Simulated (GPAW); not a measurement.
## CsBr (Pm-3m): changed settings of a GW run in GPAW

Aim: change inputs of a GW run on CsBr (Pm-3m) and see what moves.

Method: LDA and many-body steps on it, plane waves, in GPAW 26.7.0.

The database entry behind the starting cell differs from later determinations by our own check (0.1 to 0.3 % short, probably kX units), so it need not match the best structure at ambient conditions.

## Step 1: The structure

Symmetry: Pm-3m, No. 221, cubic system. The conventional cell has a = 4.286 Å, b = 4.286 Å, c = 4.286 Å, α = 90.00°, β = 90.00°, γ = 90.00°. Nearest to Cs lie 8 Br at 3.71 Å. Nearest to Br lie 8 Cs at 3.71 Å. Farther neighbours and most contacts between anions are not listed.

As a file:

```cif
data_structure
_symmetry_space_group_name_H-M 'Pm-3m'
_symmetry_Int_Tables_number 221
_cell_length_a 4.2860
_cell_length_b 4.2860
_cell_length_c 4.2860
_cell_angle_alpha 90.000
_cell_angle_beta 90.000
_cell_angle_gamma 90.000
_cell_volume 78.73
loop_
_atom_site_label
_atom_site_type_symbol
_atom_site_symmetry_multiplicity
_atom_site_Wyckoff_symbol
_atom_site_fract_x
_atom_site_fract_y
_atom_site_fract_z
_atom_site_occupancy
Cs1 Cs 1 a 0.00000 0.00000 0.00000 1
Br1 Br 1 b 0.50000 0.50000 0.50000 1
```

The cell and positions come from the Crystallography Open Database and are kept as given unless a step says otherwise. Spin-orbit coupling is left out unless a step names it.

## Step 2: Base

This step: GPAW 26.7.0; G0W0 on LDA, plane waves, PAW.

Now the one-shot GW correction: screening in the RPA, then the self-energy of the levels asked for.

run.py reads:

```python
import json
import numpy as np
from gpaw.mpi import world
from gpaw.response.g0w0 import G0W0

gw = G0W0('full.gpw',
    filename='gw',
    kpts=[0],
    bands=(6, 10),
    ecut=80,
    nbands=127,
    integrate_gamma='WS',
    mpa={'npoles': 4, 'wrange': [0, 40], 'varpi': 20.0, 'eta0': 0.01, 'eta_rest': 1.0, 'alpha': 1})
gw.calculate()
res = {mode: {k: v for k, v in r.items() if k != 'sigma_eskwn'}
       for mode, r in gw.all_results.items()}

if world.rank == 0:
    with open('result.json', 'w') as f:
        json.dump(res, f, default=lambda x: x.tolist())
```

Launch:

```bash
> mpirun -n 4 gpaw python run.py
```

Numbers of over 12 decimals in the logs are rounded to 6 here.

Log:

```text
Using integrator: PointIntegrator
FrequencyGridDescriptor(from 0.000+0.010j to 40.000+20.000j eV, 8 points)
Nonperiodic BCs:  [False False False]
Using integrator: PointIntegrator
FrequencyGridDescriptor(from 0.000+0.010j to 40.000+20.000j eV, 8 points)
Nonperiodic BCs:  [False False False]
  ___  _ _ _
 |   || | | |
 | | || | | |
 |__ ||_____|
 |___|

BZ k-points: Symmetries present (total): 48

  [... matrices ...]
64 k-points: 4 x 4 x 4 Monkhorst-Pack grid + [1/8,1/8,1/8]
10 k-points in the irreducible part of the Brillouin zone
       k-points in crystal coordinates                weights
   0:     0.00000000    0.00000000    0.00000000          1/64
   1:     0.25000000    0.00000000    0.00000000          6/64
   2:     0.25000000    0.25000000    0.00000000         12/64
   3:     0.25000000    0.25000000    0.25000000          8/64
   4:     0.50000000    0.00000000    0.00000000          3/64
   5:     0.50000000    0.25000000    0.00000000         12/64
   6:     0.50000000    0.25000000    0.25000000         12/64
   7:     0.50000000    0.50000000    0.00000000          3/64
   8:     0.50000000    0.50000000    0.25000000          6/64
   9:     0.50000000    0.50000000    0.50000000          1/64

Distributing spins, k-points and bands (1 x 1 x 4) over 4 processes
Number of blocks: 1

Quasi particle states:
k-points (IBZ indices): [0]
Band range: (6, 10)
  [... matrices ...]
Computational parameters:
Plane wave cut-off: 80 eV
Number of bands: 127
Coulomb cutoff: None
Broadening: 0.1 eV

fxc modes: GW
Kernel: RPA
Using multipole approximation:
  Number of poles: 4
  Energy range: Re(E[-1]) = 1.470 Hartree
  Imaginary range: Im(E[-1]) = 0.735 Hartree
  Imaginary shift: Im(E[1]) = 0.037 Hartree
  Imaginary Origin shift: Im(E[0])= 0.000 Hartree
Summing all q:

Calculating screened Coulomb potential
No Coulomb truncation
FrequencyGridDescriptor(from 0.000+0.010j to 40.000+20.000j eV, 8 points)
Removing empty qpoint cache files...

Calculating chi0 body with:
    Ground state adapter containing:
    Number of spins: 1
    Number of kpoints: 64
    Number of irreducible kpoints: 10
    Number of completely occupied states: 8
    Number of partially occupied states: 8
    Occupied states memory: 1.130493 M / cpu

    Linear response parametrization:
    q_c: [0.0, 0.0, 0.0]
    Number of frequency points: 8
    Planewave cutoff: 80.0
    Number of bands: 127
    Number of planewaves: 123
    Broadening (eta): 1e-06
    comm.size: 4
    kncomm.size: 4
    blockcomm.size: 1

    Memory estimate of potentially large arrays:
        chi0_wGG: 1.846802 M / cpu
Integrating chi0 body.

Symmetries of q_c:
    Direct symmetries (Uq -> q): 48
    Indirect symmetries (TUq -> q): 0
In total 48 allowed symmetries.

  [... matrices ...]
10 groups of equivalent kpoints. 84.375% reduction.

Integral kind: response function
Integrating chi0 head and wings.

Symmetries of q_c:
    Direct symmetries (Uq -> q): 48
    Indirect symmetries (TUq -> q): 0
In total 48 allowed symmetries.

  [... matrices ...]
10 groups of equivalent kpoints. 84.375% reduction.

Integral kind: response function wings

Calculating chi0 body with:
    Ground state adapter containing:
    Number of spins: 1
    Number of kpoints: 64
    Number of irreducible kpoints: 10
    Number of completely occupied states: 8
    Number of partially occupied states: 8
    Occupied states memory: 1.130493 M / cpu

[... the further q-points ...]

Results:
f:      Occupation numbers
eps:     KS-eigenvalues [eV]
vxc:     KS vxc [eV]
exx:     Exact exchange [eV]
sigma:   Self-energies [eV]
dsigma:  Self-energy derivatives
Z:       Renormalization factors
qp:      QP-energies [eV]

k-point 0 (0): (0.000, 0.000, 0.000)                GW
band       f     eps     vxc     exx   sigma  dsigma       Z      qp
                                                                   GW
   6   1.000   1.970 -15.954 -19.451   2.053  -0.262   0.792   0.826
   7   1.000   1.970 -15.954 -19.451   2.053  -0.262   0.792   0.826
   8   0.000   6.106  -9.861  -5.364  -3.129  -0.180   0.848   7.266
   9   0.000   6.659  -8.452  -4.042  -3.136  -0.183   0.845   7.736
```

Wall time 30 s (4 MPI ranks of Arm Neoverse V2, shared host); peak memory 1.1 GiB.

Numbers from this step:

| Item | Value |
| --- | --- |
| G0W0 gap on the points computed | 6.440 eV |
| least direct G0W0 gap on the computed points | 6.440 eV |
| Z at the valence top | 0.7924 |
| Z at the conduction bottom | 0.8477 |
| starting gap on the mesh | 4.136 eV |
| k of the valence top | 0, 0, 0 |
| k of the conduction bottom | 0, 0, 0 |

The gap on the mesh goes from 4.14 eV to 6.44 eV, a correction of +2.30 eV.

## Step 3: Number of poles

Changes to run.py since step 2:

```diff
@@ -12,3 +12,3 @@
     integrate_gamma='WS',
-    mpa={'npoles': 4, 'wrange': [0, 40], 'varpi': 20.0, 'eta0': 0.01, 'eta_rest': 1.0, 'alpha': 1})
+    mpa={'npoles': 8, 'wrange': [0, 30], 'varpi': 20.0, 'eta0': 0.01, 'eta_rest': 1.0, 'alpha': 1})
 gw.calculate()
```

Launch:

```bash
> mpirun -n 4 gpaw python run.py
```

Log:

```text
Using integrator: PointIntegrator
FrequencyGridDescriptor(from 0.000+0.010j to 30.000+20.000j eV, 16 points)
Nonperiodic BCs:  [False False False]
Using integrator: PointIntegrator
FrequencyGridDescriptor(from 0.000+0.010j to 30.000+20.000j eV, 16 points)
Nonperiodic BCs:  [False False False]
  ___  _ _ _
 |   || | | |
 | | || | | |
 |__ ||_____|
 |___|

BZ k-points: Symmetries present (total): 48

  [... matrices ...]
64 k-points: 4 x 4 x 4 Monkhorst-Pack grid + [1/8,1/8,1/8]
10 k-points in the irreducible part of the Brillouin zone
       k-points in crystal coordinates                weights
   0:     0.00000000    0.00000000    0.00000000          1/64
   1:     0.25000000    0.00000000    0.00000000          6/64
   2:     0.25000000    0.25000000    0.00000000         12/64
[...]
8:     0.50000000    0.50000000    0.25000000          6/64
   9:     0.50000000    0.50000000    0.50000000          1/64

Distributing spins, k-points and bands (1 x 1 x 4) over 4 processes
Number of blocks: 1

Quasi particle states:
k-points (IBZ indices): [0]
Band range: (6, 10)
  [... matrices ...]
Computational parameters:
Plane wave cut-off: 80 eV
Number of bands: 127
Coulomb cutoff: None
Broadening: 0.1 eV

fxc modes: GW
Kernel: RPA
Using multipole approximation:
  Number of poles: 8
  Energy range: Re(E[-1]) = 1.102 Hartree
  Imaginary range: Im(E[-1]) = 0.735 Hartree
  Imaginary shift: Im(E[1]) = 0.037 Hartree
  Imaginary Origin shift: Im(E[0])= 0.000 Hartree
Summing all q:

Calculating screened Coulomb potential
No Coulomb truncation
FrequencyGridDescriptor(from 0.000+0.010j to 30.000+20.000j eV, 16 points)
Removing empty qpoint cache files...

Calculating chi0 body with:
    Ground state adapter containing:
    Number of spins: 1
    Number of kpoints: 64
    Number of irreducible kpoints: 10
    Number of completely occupied states: 8
    Number of partially occupied states: 8
    Occupied states memory: 1.130493 M / cpu

    Linear response parametrization:
    q_c: [0.0, 0.0, 0.0]
    Number of frequency points: 16
    Planewave cutoff: 80.0
    Number of bands: 127
    Number of planewaves: 123
    Broadening (eta): 1e-06
    comm.size: 4
    kncomm.size: 4
    blockcomm.size: 1

    Memory estimate of potentially large arrays:
        chi0_wGG: 3.693603515625 M / cpu
Integrating chi0 body.

Symmetries of q_c:
    Direct symmetries (Uq -> q): 48
    Indirect symmetries (TUq -> q): 0
In total 48 allowed symmetries.

  [... matrices ...]
10 groups of equivalent kpoints. 84.375% reduction.

Integral kind: response function
Integrating chi0 head and wings.

Symmetries of q_c:
    Direct symmetries (Uq -> q): 48
    Indirect symmetries (TUq -> q): 0
In total 48 allowed symmetries.

  [... matrices ...]
10 groups of equivalent kpoints. 84.375% reduction.

Integral kind: response function wings

Calculating chi0 body with:
    Ground state adapter containing:
    Number of spins: 1
    Number of kpoints: 64
    Number of irreducible kpoints: 10
    Number of completely occupied states: 8
    Number of partially occupied states: 8
    Occupied states memory: 1.130493 M / cpu

[... the further q-points ...]

Results:
f:      Occupation numbers
eps:     KS-eigenvalues [eV]
vxc:     KS vxc [eV]
exx:     Exact exchange [eV]
sigma:   Self-energies [eV]
dsigma:  Self-energy derivatives
Z:       Renormalization factors
qp:      QP-energies [eV]

k-point 0 (0): (0.000, 0.000, 0.000)                GW
band       f     eps     vxc     exx   sigma  dsigma       Z      qp
                                                                   GW
   6   1.000   1.970 -15.954 -19.451   2.056  -0.259   0.794   0.826
   7   1.000   1.970 -15.954 -19.451   2.056  -0.259   0.794   0.826
   8   0.000   6.106  -9.861  -5.364  -3.129  -0.178   0.849   7.267
   9   0.000   6.659  -8.452  -4.042  -3.133  -0.182   0.846   7.740
```

Wall time 47 s (4 MPI ranks); peak memory 1.3 GiB.

Numbers from this step:

| Property | Result |
| --- | --- |
| G0W0 gap on the points computed | 6.442 eV |
| least direct G0W0 gap on the computed points | 6.442 eV |
| Z at the valence top | 0.7942 |
| Z at the conduction bottom | 0.8488 |
| starting gap on the mesh | 4.136 eV |
| k of the valence top | 0, 0, 0 |
| k of the conduction bottom | 0, 0, 0 |

Against G0W0 in GPAW (4×4×4 mesh, 127 bands, screening to 80 eV, multipole), the gap moves by +0.002 eV.

## Step 4: The runs together

Times are wall times on 4 MPI ranks of Arm Neoverse V2, shared host, good to a factor of about two.

| run | mesh | bands | screening cutoff (eV) | DFT gap (eV) | gap on the mesh (eV) | direct (eV) | time |
| --- | --- | --- | --- | --- | --- | --- | --- |
| base | 4×4×4 | 127 | 80 | 4.136 | 6.440 | 6.440 | 30 s |
| number of poles | 4×4×4 | 127 | 80 | 4.136 | 6.442 | 6.442 | 47 s |

## Step 5: Summary of results

```
base            : 6.440 eV
number of poles : 6.442 eV
known limits    : not at the basis limit; no spin-orbit coupling
```

In words: Number of poles: +0.002 eV against base. Bands and cutoff are finite, so the gap is not at the basis limit. The miss can reach some tenths of an eV and take either sign; the mesh is an error of its own. These stock PAW sets were not made for GW; the filled d or f shell of Br lies in the frozen core, which bears on start and correction. In the G0W0 runs levels were corrected at 1 k point alone, so a gap called «on the mesh» is the least over those, and an edge elsewhere would be missed. The many-body steps are scalar-relativistic: spin-orbit coupling is not in them.

[Paths, hosts, dates, memory and timing lines, banners, echoed tables and standing remarks are left out of the program output.]

[Logs are printed without paths, hosts, clocks, repeated set-up lines and the standing remarks that a program may print on its own settings, such as how far it seeks lower states.]

[Runs of the session that timed out or met a known fault of the program may be left out.]

[Hosts, paths, dates, database ids (printed as entryN), source tags and the programs' standing remarks are cut or masked in the printed files.]
